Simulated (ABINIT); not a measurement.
Two runs on Selenium (P3_121, 3 atoms a cell).

```xyz
3
Lattice="4.3662 0.0000 0.0000 -2.1831 3.7812 0.0000 0.0000 0.0000 4.9536" Properties=species:S:1:pos:R:3 pbc="T T T"
Se    0.9841    0.0000    1.6512
Se   -0.4921    0.8523    3.3024
Se    1.6910    2.9289    0.0000
```

The cell and positions come from the Crystallography Open Database and are kept as given unless a step says otherwise.

The first (ABINIT, G0W0 on PBE, norm-conserving files, 3×3×2 mesh, 82 bands, screening to 87.1 eV, Godby-Needs plasmon pole) moved the gap on the mesh from 1.26 eV to 1.90 eV.

Q: What gap does the second give (ABINIT, QSGW on PBE, norm-conserving files, 3×3×2 mesh, 82 bands, screening to 87.1 eV, Godby-Needs plasmon pole, carried to self-consistency)?

2.11 eV, that is +0.21 eV from the first. Updating levels and orbitals weakens the screening, and without vertex terms the gap overshoots.

A denser mesh or path gives a starting gap of 1.03 eV: the GW mesh misses a band edge, so its gaps are not the fundamental one.

The 3×3×2 mesh is coarse for this cell, which bears on the long-range parts of exchange and screening.

Wall times in the study that this comes from, which may hold more runs than are used here (ABINIT, PBE, Se, 3 atoms, cutoff 48 Ha), all on 4 MPI ranks of Arm Neoverse V2, shared host:

| run | k-mesh | bands | screening cutoff | frequencies | runs | wall time |
| --- | --- | --- | --- | --- | --- | --- |
| SCF | 3×3×4 | – | – | – | 1 | 34 s |
| states at fixed density | 3×3×2 | 90 | – | – | 1 | 31 s |
| screening | 3×3×2 | 82 | 3.2 Ha | plasmon pole | 1 | 29 s |
| G0W0 self-energy | 3×3×2 | 82 | 3.2 Ha | plasmon pole | 1 | 5.1 s |
| QSGW self-energy, one cycle | 3×3×2 | 82 | 3.2 Ha | plasmon pole | 6 | 80 to 81 s each |
| screening, one cycle | 3×3×2 | 82 | 3.2 Ha | plasmon pole | 10 | 12 to 19 s each |

Each time is that of one step. Some steps read the files of earlier runs, which need not all be listed here.

[Paths, hosts, dates, memory and timing lines, banners, echoed tables and standing remarks are left out of the program output.]

[Logs are printed without paths, hosts, clocks, repeated set-up lines and the standing remarks that a program may print on its own settings, such as how far it seeks lower states.]

[Runs of the session that timed out or met a known fault of the program may be left out.]

[Hosts, paths, dates, database ids (printed as entryN), source tags and the programs' standing remarks are cut or masked in the printed files.]

[G0W0 gaps are taken among the corrected bands and points alone; a level outside them can change the order at an edge.]

[Where the unnamed code stands beside ABINIT at settings called matched, ABINIT's density can come from a denser mesh and the files from another edition; pairs whose starting gaps differed by over 0.03 eV were left out, so agreement reads better than it is.]
